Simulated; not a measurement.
# The substitutional impurity C_Si in Si3N4 (P6_3/m) at charge −1

Wanted: the geometry of C_Si at charge −1 in Si3N4 (P6_3/m), and the states that it brings. We take a cell of 126 host atoms with 1 Si taken out and 1 C put in.

Main program and level: unnamed code; plane-wave PAW DFT, PBEsol; relaxation and single points of a defect supercell at fixed charge in a uniform background.

**1. Starting point**

The cell holds 126 atoms: 53 Si, 72 N and 1 C. Cell: a = 13.206 Å, b = 13.206 Å, c = 8.731 Å, α = 90.0°, β = 90.0°, γ = 120.0°. It derives from Si3N4 (space group P6_3/m). Nearest the centre at fractional (0.353, 0.473, 0.583): C44 at 0.00 Å, N62 at 1.73 Å, N113 at 1.74 Å, N71 at 1.74 Å, N67 at 1.74 Å, Si86 at 2.91 Å, Si2 at 2.91 Å, Si56 at 3.00 Å. The cell carries charge −1.

The host's dielectric constants go in as inputs: (4.29, 4.29, 4.37) for the electrons alone, (8.29, 8.29, 8.25) with the ions, from a response run on this crystal (DFPT, PBEsol) at that run's own cell.

The cell's shortest repeat is 8.7 Å.

The total moment is held at 1 μB.

**2. Geometry, PBEsol**

Each atom starts 0.05 Å or so off its site in a random direction: a symmetric start keeps its symmetry, and would miss off-centre moves and Jahn–Teller distortions. Forces are taken at one point at (¼, ¼, ¼). The cell holds 1 electron more than the neutral one, with a uniform background that keeps it neutral on the whole. The electron count is odd, so at least one spin is unpaired; this run locks the moment at 1 μB.

Contents of qm1_M1.relax/input.yaml:

```yaml
crystal:
  lattice:
    - [11.43668588, 6.60297367, 0.0]
    - [-11.43668588, 6.60297367, 0.0]
    - [0.0, 0.0, 2.91025578]
  atoms:
    - { symbol: Si, position: [0.01950046, 0.80655545, 0.75] }
    - { symbol: Si, position: [0.3528338, 0.47322211, 0.75] }
    - { symbol: Si, position: [0.68616713, 0.13988878, 0.75] }
    - { symbol: Si, position: [0.21294502, 0.01950046, 0.25] }
    - { symbol: Si, position: [0.54627835, 0.68616713, 0.25] }
    - { symbol: Si, position: [0.87961168, 0.3528338, 0.25] }
    - { symbol: Si, position: [0.13988878, 0.45372165, 0.25] }
    - { symbol: Si, position: [0.47322211, 0.12038832, 0.25] }
    - { symbol: Si, position: [0.80655545, 0.78705498, 0.25] }
    - { symbol: Si, position: [0.19344455, 0.21294502, 0.75] }
    - { symbol: Si, position: [0.52677789, 0.87961168, 0.75] }
    - { symbol: Si, position: [0.86011122, 0.54627835, 0.75] }
    - { symbol: Si, position: [0.12038832, 0.6471662, 0.75] }
    - { symbol: Si, position: [0.45372165, 0.31383287, 0.75] }
    - { symbol: Si, position: [0.78705498, 0.98049954, 0.75] }
    - { symbol: Si, position: [0.31383287, 0.86011122, 0.25] }
    - { symbol: Si, position: [0.6471662, 0.52677789, 0.25] }
    - { symbol: Si, position: [0.98049954, 0.19344455, 0.25] }
    - { symbol: "N", position: [0.0, 0.66666667, 0.75] }
    - { symbol: "N", position: [0.33333333, 0.33333333, 0.75] }
    - { symbol: "N", position: [0.66666667, 0.0, 0.75] }
    - { symbol: "N", position: [0.0, 0.33333333, 0.25] }
    - { symbol: "N", position: [0.33333333, 0.0, 0.25] }
    - { symbol: "N", position: [0.66666667, 0.66666667, 0.25] }
    - { symbol: "N", position: [0.21345843, 0.45653274, 0.75] }
    - { symbol: "N", position: [0.54679176, 0.12319941, 0.75] }
    - { symbol: "N", position: [0.8801251, 0.78986608, 0.75] }
    - { symbol: "N", position: [0.09025902, 0.8801251, 0.25] }
    - { symbol: "N", position: [0.42359235, 0.54679176, 0.25] }
    - { symbol: "N", position: [0.75692569, 0.21345843, 0.25] }
    - { symbol: "N", position: [0.12319941, 0.57640765, 0.25] }
    - { symbol: "N", position: [0.45653274, 0.24307431, 0.25] }
    - { symbol: "N", position: [0.78986608, 0.90974098, 0.25] }
    - { symbol: "N", position: [0.21013392, 0.09025902, 0.75] }
    - { symbol: "N", position: [0.54346726, 0.75692569, 0.75] }
    - { symbol: "N", position: [0.87680059, 0.42359235, 0.75] }
    - { symbol: "N", position: [0.1198749, 0.21013392, 0.25] }
    - { symbol: "N", position: [0.45320824, 0.87680059, 0.25] }
    - { symbol: "N", position: [0.78654157, 0.54346726, 0.25] }
    - { symbol: "N", position: [0.24307431, 0.78654157, 0.75] }
    - { symbol: "N", position: [0.57640765, 0.45320824, 0.75] }
    - { symbol: "N", position: [0.90974098, 0.1198749, 0.75] }
  supercell: [1, 1, 3]
  defects: [{ substitution: { at: 43, symbol: C } }]
total_charge: -1
basis:
  ecutwfc: 420
  xc_grid: 2
hamiltonian:
  xc: pbesol
  pseudopotentials: { kind: paw, paw: { folder: soft_1 }, xc_functional: pbe }
kpoints:
  mp_grid: { grid: [1, 1, 1], shift: [0.25, 0.25, 0.25] }
magnetization:
  spin_polarized: true
  initial_magnetization: 1
  spin_locking: { lock_magnetization: hard }
scf:
  occupations: { method: fixed }
  max_iter: 80
output:
  forces: true
  charged_corrections: { epsilon: [4.29, 4.29, 4.37], static_epsilon: [8.29, 8.29, 8.25] }
relax:
  f_tol: 0.02
  max_steps: 80
  random_displacement: { amplitude: 0.05, seed: 344 }
checkpoint:
  write: "../qm1_M1.relax.run"
  compress: false
  write_wavefunctions: true
  write_every: 100000
```

The run is started by

```sh
> dft run input.yaml --threads 8 --pin off --max-ram 22609MiB --backend cpu --events-out ev --progress --plain --runs-dir out
```

Numbers of over 12 decimals in the logs are rounded to 6 here.

The program printed:

```text
[... repeated set-up lines and file paths are left out, and long positions are rounded to six places ...]
Engine: dft, aarch64-unknown-linux-gnu
Pseudopotentials: kind: paw
Pseudopotential: Si, paw, valence charge 4, recommended cutoff 420 eV (normal), soft_1/Si.paw
Pseudopotential: N, paw, valence charge 5, recommended cutoff 420 eV (normal), soft_1/N.paw
Pseudopotential: C, paw, valence charge 4, recommended cutoff 420 eV (normal), soft_1/C.paw
Functional definition: PBEsol
  exchange = pbesol_x
  correlation = pbesol_c
Crystal: 126 atoms, lattice volume = 1318.628 Å³
Basis set: ecut = 420 eV, 25805 PW (Γ), exchange–correlation on 180×180×120 points (8 copies of the dense FFT grid, shifted against one another)
Bands: 415, of which v1, the nominal top of the filled ones, is band 289 counted from 1 (288 counted from 0)
Symmetry: 1 space group operations
k-points: 1
Non-local potential: Si, projectors of the file, l = 0: 2, l = 1: 2, l = 2: 1
Non-local potential: N, projectors of the file, l = 0: 2, l = 1: 2, l = 2: 1
Non-local potential: C, projectors of the file, l = 0: 2, l = 1: 2, l = 2: 1
PAW form: soft (Blöchl's): semilocal exchange-correlation on the pseudo side does not see the compensation charge
PAW frozen core: Si, regenerated for the run's functional, and the local potential with it (the file was generated under x = pbe(κ = 0.804, μ = 0.219515), c = pbe(β = 0.066725))
PAW frozen core: N, regenerated for the run's functional, and the local potential with it (the file was generated under x = pbe(κ = 0.804, μ = 0.219515), c = pbe(β = 0.066725))
PAW frozen core: C, regenerated for the run's functional, and the local potential with it (the file was generated under x = pbe(κ = 0.804, μ = 0.219515), c = pbe(β = 0.066725))
PAW one-centre angular grid: Si, 110 points (default); XC on 64 Gauss nodes
PAW one-centre angular grid: N, 110 points (default); XC on 64 Gauss nodes
PAW one-centre angular grid: C, 110 points (default); XC on 64 Gauss nodes
Initial density: superposition of atomic densities (chi_scale 0.1, normalization cell, long waves kept (reshape's long-wave potential 0.19 eV rms))
Starting moments: Σ|m| = 1 μB on 126 of 126 sites
Initial wavefunctions: pseudopotential atomic-orbital guess
Functional: x = pbesol(κ = 0.804, μ = 0.123457), c = pbesol(β = 0.046)
SCF iter   1: F=—  HF=-60659.068694 eV  |F-HF|=—  |Δ(HF+E_count)|=         —  Δρ=7.32e-2 (↑7.25e-2 ↓7.32e-2)  dr2=2.94e2  dr2_m=8.42e-2  M=1.000 μB ∫|m|=1.008 μB  β_m=0.30  ethr=3.10e-3  ⟨swp⟩=6.0  Hψ=3310  notcnv=0  defer=241
preconditioner: auto → Resta (q_TF=auto, 2.377 Å⁻¹)  ε∞=3.6  [insulator: Δε(μ)=0.613 eV  Ē_g=15.284 eV  n_scr=282 (ndim 8)  ℏωp=24.6 eV  f_vac=0.010  ε∞_Penn≈3.6]
spin=Collinear: Resta preconditioning applied to the charge; magnetization (m = ρ↑ − ρ↓) channel mixes plain (no charge-response kernel on spin).
SCF iter   2: F=—  HF=-60588.116753 eV  |F-HF|=—  |Δ(HF+E_count)|=    7.10e1  Δρ=3.76e-2 (↑3.71e-2 ↓3.76e-2)  dr2=7.42e1  dr2_m=4.60e-2  M=1.000 μB ∫|m|=1.010 μB  β_m=0.44  ethr=3.10e-3  ⟨swp⟩=3.0  Hψ=1441  notcnv=0  defer=243
SCF iter   3: F=—  HF=-60567.282166 eV  |F-HF|=—  |Δ(HF+E_count)|=    2.08e1  Δρ=1.40e-2 (↑1.39e-2 ↓1.40e-2)  dr2=5.19e0  dr2_m=8.65e-3  M=1.000 μB ∫|m|=1.066 μB  β_m=0.70  ethr=3.10e-3  ⟨swp⟩=3.0  Hψ=1298  notcnv=0  defer=246
SCF iter   4: F=—  HF=-60566.417704 eV  |F-HF|=—  |Δ(HF+E_count)|=   8.64e-1  Δρ=1.75e-3 (↑1.75e-3 ↓1.70e-3)  dr2=1.73e-1  dr2_m=1.07e-4  M=1.000 μB ∫|m|=1.067 μB  β_m=0.67  ethr=8.99e-4  ⟨swp⟩=2.0  Hψ=852  notcnv=0  defer=247
SCF iter   5: F=—  HF=-60566.433021 eV  |F-HF|=—  |Δ(HF+E_count)|=   1.53e-2  Δρ=7.73e-4 (↑7.60e-4 ↓7.73e-4)  dr2=3.56e-2  dr2_m=5.77e-5  M=1.000 μB ∫|m|=1.057 μB  β_m=0.77  ethr=2.99e-5  ⟨swp⟩=3.0  Hψ=1103  notcnv=0  defer=249
SCF iter   6: F=—  HF=-60566.447856 eV  |F-HF|=—  |Δ(HF+E_count)|=   1.48e-2  Δρ=3.41e-4 (↑3.41e-4 ↓3.36e-4)  dr2=7.39e-3  dr2_m=1.03e-5  M=1.000 μB ∫|m|=1.052 μB  β_m=0.88  ethr=6.17e-6  ⟨swp⟩=2.5  Hψ=1030  notcnv=0  defer=249
SCF iter   7: F=—  HF=-60566.452928 eV  |F-HF|=—  |Δ(HF+E_count)|=   5.07e-3  Δρ=1.37e-4 (↑1.37e-4 ↓1.32e-4)  dr2=1.35e-3  dr2_m=2.85e-6  M=1.000 μB ∫|m|=1.050 μB  β_m=0.84  ethr=1.28e-6  ⟨swp⟩=2.0  Hψ=1281  notcnv=0  defer=249
SCF iter   8: F=—  HF=-60566.453597 eV  |F-HF|=—  |Δ(HF+E_count)|=   6.69e-4  Δρ=6.14e-5 (↑6.14e-5 ↓5.99e-5)  dr2=2.45e-4  dr2_m=4.73e-7  M=1.000 μB ∫|m|=1.050 μB  β_m=0.82  ethr=2.34e-7  ⟨swp⟩=2.5  Hψ=1087  notcnv=0  defer=249
SCF iter   9: F=—  HF=-60566.453787 eV  |F-HF|=—  |Δ(HF+E_count)|=   1.91e-4  Δρ=1.76e-5 (↑1.76e-5 ↓1.72e-5)  dr2=2.44e-5  dr2_m=4.54e-8  M=1.000 μB ∫|m|=1.050 μB  β_m=0.84  ethr=4.24e-8  ⟨swp⟩=2.5  Hψ=1061  notcnv=0  defer=249
SCF iter  10: F=-60566.453822 eV  HF=-60566.453824 eV  |F-HF|=2.09e-6  |Δ(HF+E_count)|=   3.64e-5  Δρ=1.13e-5 (↑1.13e-5 ↓1.02e-5)  dr2=7.19e-6  dr2_m=4.19e-8  M=1.000 μB ∫|m|=1.050 μB  ethr=1.73e-9  ⟨swp⟩=4.5  Hψ=2432  notcnv=0
SCF 1 converged in 10 iterations: F = -60566.453822 eV  dr2 = 7.19e-6
  greatest PAW one-centre occupation: 0.799 electrons in one spin orbital (limit 2), on the C atom at site 43 (counted from 0), in its partial waves of l = 0
relax step   1: F+E_penalty+E_count = -60566.45382180 eV  Δ(F+E_penalty+E_count) = +0.000e0 eV  max|allowed force component| = 3.201e0 eV/Å  Δτ_max = 0.0000 Å  (10 SCF iters, dr2 threshold 1.00e-5 eV, accepted)
[... the SCF cycles and remarks between the steps are left out from here to the last step ...]
relax step   2: F+E_penalty+E_count = -60570.10323618 eV  Δ(F+E_penalty+E_count) = -3.649e0 eV  max|allowed force component| = 1.797e0 eV/Å  Δτ_max = 0.0774 Å  (6 SCF iters, dr2 threshold 1.00e-4 eV, accepted)
relax step   3: F+E_penalty+E_count = -60572.22745729 eV  Δ(F+E_penalty+E_count) = -2.124e0 eV  max|allowed force component| = 7.074e-1 eV/Å  Δτ_max = 0.1692 Å  (6 SCF iters, dr2 threshold 1.00e-4 eV, accepted)
relax step   4: F+E_penalty+E_count = -60572.33894368 eV  Δ(F+E_penalty+E_count) = -1.115e-1 eV  max|allowed force component| = 3.766e-1 eV/Å  Δτ_max = 0.0433 Å  (5 SCF iters, dr2 threshold 7.75e-5 eV, accepted)
relax step   5: F+E_penalty+E_count = -60572.29221341 eV  Δ(F+E_penalty+E_count) = +4.673e-2 eV  max|allowed force component| = 4.543e-1 eV/Å  Δτ_max = 0.0717 Å  (6 SCF iters, dr2 threshold 2.20e-5 eV, rejected (line search))
relax step   6: F+E_penalty+E_count = -60572.38674852 eV  Δ(F+E_penalty+E_count) = -4.780e-2 eV  max|allowed force component| = 2.208e-1 eV/Å  Δτ_max = 0.0349 Å  (9 SCF iters, accepted)
relax step   7: F+E_penalty+E_count = -60572.39763535 eV  Δ(F+E_penalty+E_count) = -1.089e-2 eV  max|allowed force component| = 4.451e-1 eV/Å  Δτ_max = 0.0799 Å  (7 SCF iters, dr2 threshold 1.38e-5 eV, accepted)
relax step   8: F+E_penalty+E_count = -60572.42318777 eV  Δ(F+E_penalty+E_count) = -2.555e-2 eV  max|allowed force component| = 2.257e-1 eV/Å  Δτ_max = 0.0323 Å  (5 SCF iters, dr2 threshold 6.81e-5 eV, accepted)
relax step   9: F+E_penalty+E_count = -60572.44198077 eV  Δ(F+E_penalty+E_count) = -1.879e-2 eV  max|allowed force component| = 3.650e-1 eV/Å  Δτ_max = 0.0141 Å  (6 SCF iters, dr2 threshold 1.31e-5 eV, accepted)
relax step  10: F+E_penalty+E_count = -60572.48033709 eV  Δ(F+E_penalty+E_count) = -3.836e-2 eV  max|allowed force component| = 4.512e-1 eV/Å  Δτ_max = 0.0206 Å  (5 SCF iters, dr2 threshold 3.42e-5 eV, accepted)
relax step  11: F+E_penalty+E_count = -60572.52650791 eV  Δ(F+E_penalty+E_count) = -4.617e-2 eV  max|allowed force component| = 3.341e-1 eV/Å  Δτ_max = 0.0257 Å  (5 SCF iters, dr2 threshold 1.00e-4 eV, accepted)
relax step  12: F+E_penalty+E_count = -60572.37706048 eV  Δ(F+E_penalty+E_count) = +1.494e-1 eV  max|allowed force component| = 1.357e0 eV/Å  Δτ_max = 0.0979 Å  (6 SCF iters, dr2 threshold 6.12e-5 eV, rejected (line search))
relax step  13: F+E_penalty+E_count = -60572.54827301 eV  Δ(F+E_penalty+E_count) = -2.177e-2 eV  max|allowed force component| = 1.660e-1 eV/Å  Δτ_max = 0.0238 Å  (8 SCF iters, accepted)
relax step  14: F+E_penalty+E_count = -60572.54653444 eV  Δ(F+E_penalty+E_count) = +1.739e-3 eV  max|allowed force component| = 1.878e-1 eV/Å  Δτ_max = 0.0269 Å  (6 SCF iters, dr2 threshold 6.80e-6 eV, rejected (line search))
relax step  15: F+E_penalty+E_count = -60572.55196252 eV  Δ(F+E_penalty+E_count) = -3.690e-3 eV  max|allowed force component| = 3.039e-2 eV/Å  Δτ_max = 0.0131 Å  (7 SCF iters, accepted)
relax step  16: F+E_penalty+E_count = -60572.55193043 eV  Δ(F+E_penalty+E_count) = +3.209e-5 eV  max|allowed force component| = 2.548e-2 eV/Å  Δτ_max = 0.0022 Å  (6 SCF iters, rejected (line search))
SCF iter   1: F=—  HF=-60572.552615 eV  |F-HF|=—  |Δ(HF+E_count)|=         —  Δρ=5.77e-5 (↑5.77e-5 ↓5.75e-5)  dr2=1.46e-4  dr2_m=2.70e-7  M=1.000 μB ∫|m|=1.061 μB  β_m=0.30  ethr=2.70e-7  ⟨swp⟩=4.0  Hψ=1587  notcnv=0  defer=249
SCF iter   2: F=—  HF=-60572.552594 eV  |F-HF|=—  |Δ(HF+E_count)|=   2.15e-5  Δρ=3.88e-5 (↑3.88e-5 ↓3.87e-5)  dr2=6.18e-5  dr2_m=1.47e-7  M=1.000 μB ∫|m|=1.061 μB  β_m=0.56  ethr=2.53e-8  ⟨swp⟩=1.5  Hψ=847  notcnv=0  defer=244
SCF iter   3: F=—  HF=-60572.552091 eV  |F-HF|=—  |Δ(HF+E_count)|=   5.03e-4  Δρ=7.28e-6 (↑7.28e-6 ↓7.26e-6)  dr2=1.89e-6  dr2_m=9.69e-9  M=1.000 μB ∫|m|=1.061 μB  β_m=0.61  ethr=1.07e-8  ⟨swp⟩=2.0  Hψ=1019  notcnv=0  defer=244
SCF iter   4: F=—  HF=-60572.552090 eV  |F-HF|=—  |Δ(HF+E_count)|=   3.12e-7  Δρ=2.36e-6 (↑2.34e-6 ↓2.36e-6)  dr2=2.93e-7  dr2_m=1.00e-9  M=1.000 μB ∫|m|=1.061 μB  β_m=0.74  ethr=3.28e-10  ⟨swp⟩=2.0  Hψ=1163  notcnv=0  defer=244
SCF iter   5: F=-60572.552090 eV  HF=-60572.552090 eV  |F-HF|=2.35e-8  |Δ(HF+E_count)|=   9.42e-9  Δρ=9.20e-7 (↑9.10e-7 ↓9.20e-7)  dr2=4.70e-8  dr2_m=3.94e-11  M=1.000 μB ∫|m|=1.061 μB  ethr=1.73e-11  ⟨swp⟩=4.0  Hψ=2425  notcnv=0
SCF 17 converged in 5 iterations: F = -60572.552090 eV  dr2 = 4.70e-8
relax step  17: F+E_penalty+E_count = -60572.55209021 eV  Δ(F+E_penalty+E_count) = -1.277e-4 eV  max|allowed force component| = 2.149e-3 eV/Å  Δτ_max = 0.0011 Å  (5 SCF iters, accepted)
NSCF: frozen V_eff on 1 k-points
the band table was solved once a step of the walk had ended and its energy, with any forces and stress, was formed, with the checks that follow a solve (4201 applications of the Hamiltonian). They found nothing against the state; [...]
SCF converged after 5 iterations
Magnetization: 1.0000 μB (289.0000 up, 288.0000 down)
Absolute magnetization: 1.0614 μB (∫|ρ↑−ρ↓|, with the PAW one-centre terms)
Spin contamination: 0.0019 ħ² per cell (⟨S²⟩ above its minimum at these occupations)
Per-site moments (μB) at R_I (Å): [(5.582836370936301e-5, 0.718013), (0.013601, 0.708235), (7.482452789966593e-5, 0.717196), [... 123 left out ...]
Free energy (F): -60572.552090 eV
Harris-Foulkes:  -60572.552090 eV  (|F-HF|=2.35e-8)
Internal energy: -60572.552090 eV  (E = F + TS)
E sigma→0 (E₀):  -60572.552090 eV
Fermi energy:    10.989667 (↑ 10.989667, ↓ 7.991108) eV
--- Per-component energies (eV) ---
  E_band       = 454.858379
  E_kinetic    = 11980.937998
  E_local      = -18386.169444  (includes V_loc(G=0)·N_el)
  E_nonlocal   = 3670.072487
  E_hartree    = 6465.829464
  E_xc         = -7364.444329
  E_vxc        = -8141.412485  (∫ρ·V_xc dr)
  E_paw        = -35389.773439  (= ΣΔE_a)
  E_vpaw       = -1600.287576  (= ΣTr[D̂ρ^β])
  E_aug_tail   = 0.064170  (compensation charges beyond the density's cutoff)
  E_ewald      = -21552.785930
  E_core_change = 3.716932  (= ΣΔE_core)
  E_smearing   = -0.000000  (= −TS)
  E_closure    = 0.000000  (closes the sum)
  E_deformation_potential = -16.180216  (in the stress; not in F)
  Σ components = -60572.552090   (vs F -60572.552090, Δ=0.00e0)
--- Forces (eV/Å), atoms counted from 1 ---
  atom   1  Si     0.00018249     0.00003581    -0.00005454
  atom   2  Si     0.00055103    -0.00166220    -0.00017385
  [... 41 atoms left out ...]
  atom  44  C     -0.00099254    -0.00044021     0.00214953
  [... 2 atoms left out ...]
  atom  47  Si     0.00075273     0.00030976     0.00065095
  [... 4 atoms left out ...]
  atom  52  Si    -0.00050979     0.00016804    -0.00040987
  [... 3 atoms left out ...]
  atom  56  Si     0.00021098     0.00042964    -0.00035626
  [... 5 atoms left out ...]
  atom  62  N     -0.00036254     0.00126970    -0.00102999
  [... 4 atoms left out ...]
  atom  67  N     -0.00069912    -0.00101465    -0.00134068
  [... 3 atoms left out ...]
  atom  71  N      0.00032043    -0.00150804     0.00035978
  [... 14 atoms left out ...]
  atom  86  Si     0.00014346     0.00014743    -0.00087058
  [... 26 atoms left out ...]
  atom 113  N      0.00039292     0.00045094    -0.00094373
  [... 13 atoms left out ...]
  max |Σ_I F_I| component: 9.45e-5 eV/Å
--- Charged-cell corrections in eV (Makov–Payne, q = -1.000 e, ε = [8.290, 8.290, 8.250]) ---
  F (periodic)     = -60572.552090  (uncorrected; the corrections below are reported, never added to it)
  E_corr1          = +0.218289  (monopole, q²α_M/2ε̄L, of the cell on which ε is isotropic)
  F Makov-Payne    = -60572.333801  (F + E_corr1; no measured alignment; for a localised charge, not one spread in a band: unchecked)
  no potential alignment in this run, which stands beside a crystal: run the host's input off dft write-host-input, and read the two finished runs by dft place-levels (neither reads a slab, a wire or a sheet, whose cell leaves a vacuum)
--- Band table (eV) ---
  k-point 0 ↑: bands = ["-10.5581", "-9.8467", "-9.7429", "-9.5184", [... 407 left out ...] "17.0255", "17.0631", "17.0930", "17.1065"]
  k-point 0 ↓: bands = ["-10.4994", "-9.8429", "-9.7418", "-9.5111", [... 407 left out ...] "17.0392", "17.0755", "17.1040", "17.1193"]
--- Relaxed structure (17 steps of the walk, 13 accepted, 0 SCFs on fresh bases) ---
  F+E_penalty+E_count = -60572.55209021 eV   max|allowed force component| = 2.149e-3 eV/Å
  atoms:
    - { symbol: Si, position: [0.019545, 0.807385, 0.250694] }
    - { symbol: Si, position: [0.350441, 0.469789, 0.258063] }
    [... 41 atoms left out ...]
    - { symbol: C, position: [0.346831, 0.468880, 0.575117] }
    [... 2 atoms left out ...]
    - { symbol: Si, position: [0.536733, 0.677519, 0.426610] }
    [... 4 atoms left out ...]
    - { symbol: Si, position: [0.196293, 0.221240, 0.581882] }
    [... 3 atoms left out ...]
    - { symbol: Si, position: [0.451171, 0.319210, 0.582698] }
    [... 5 atoms left out ...]
    - { symbol: N, position: [0.333844, 0.347160, 0.577435] }
    [... 4 atoms left out ...]
    - { symbol: N, position: [0.223297, 0.452508, 0.579043] }
    [... 3 atoms left out ...]
    - { symbol: N, position: [0.411512, 0.535132, 0.435082] }
    [... 14 atoms left out ...]
    - { symbol: Si, position: [0.365396, 0.482004, 0.907764] }
    [... 26 atoms left out ...]
    - { symbol: N, position: [0.408810, 0.531184, 0.715733] }
    [... 13 atoms left out ...]
```

Elapsed: 8.4 min, on 8 threads of Arm Neoverse V2, shared host; peak memory 5.6 GiB; 64 min of CPU time.

The steps of the relaxation:

```csv
step,energy less that of the first step (eV),largest force component (eV/Å)
1,0.0000,3.2011
2,-3.6494,1.7970
3,-5.7736,0.7074
4,-5.8851,0.3766
5,-5.8384,0.4543
6,-5.9329,0.2208
7,-5.9438,0.4451
8,-5.9694,0.2257
9,-5.9882,0.3650
10,-6.0265,0.4512
11,-6.0727,0.3341
12,-5.9232,1.3572
13,-6.0945,0.1660
14,-6.0927,0.1878
15,-6.0981,0.0304
16,-6.0981,0.0255
17,-6.0983,0.0021
```

Relaxation steps 5, 12, 14, 16 were tried and not accepted.

The atoms that moved most (Å, from the sites as typed, ahead of the random displacement, the mean shift of all atoms taken out):

```csv
atom,dx,dy,dz,length
N113,0.007,-0.204,-0.301,0.364
N71,-0.007,-0.161,0.159,0.226
Si89,0.022,-0.212,0.058,0.221
N62,-0.155,0.091,-0.053,0.187
N67,0.156,0.035,-0.039,0.164
Si86,0.041,0.137,-0.079,0.164
Si47,-0.013,-0.124,0.085,0.151
Si91,0.092,0.070,-0.021,0.117
```

The largest force component ends at 0.0021 eV/Å, within the tolerance of 0.02 eV/Å. The energy fell by 6.10 eV, counted from the randomly displaced start.

Neighbours of C44 at the end:

```csv
atom,distance (Å)
N113,1.477
N71,1.498
N62,1.529
N67,1.535
Si2,2.768
Si52,2.855
Si86,2.912
Si56,2.921
Si49,2.927
Si91,2.936
Si47,2.941
```

(Part 1 of 2 ends here.)

[Logs are printed without paths, hosts, clocks, repeated set-up lines and the standing remarks that a program may print on its own settings, such as how far it seeks lower states.]

[Hosts, paths, dates, database ids (printed as entryN), source tags and the programs' standing remarks are cut or masked in the printed files.]

[A defect's name tells the site on which it was built; relaxed atoms can leave that site.]

[For some hosts the program warned that the k-mesh of the response run may be too coarse for force constants and the static dielectric constant; such warnings are not shown here.]
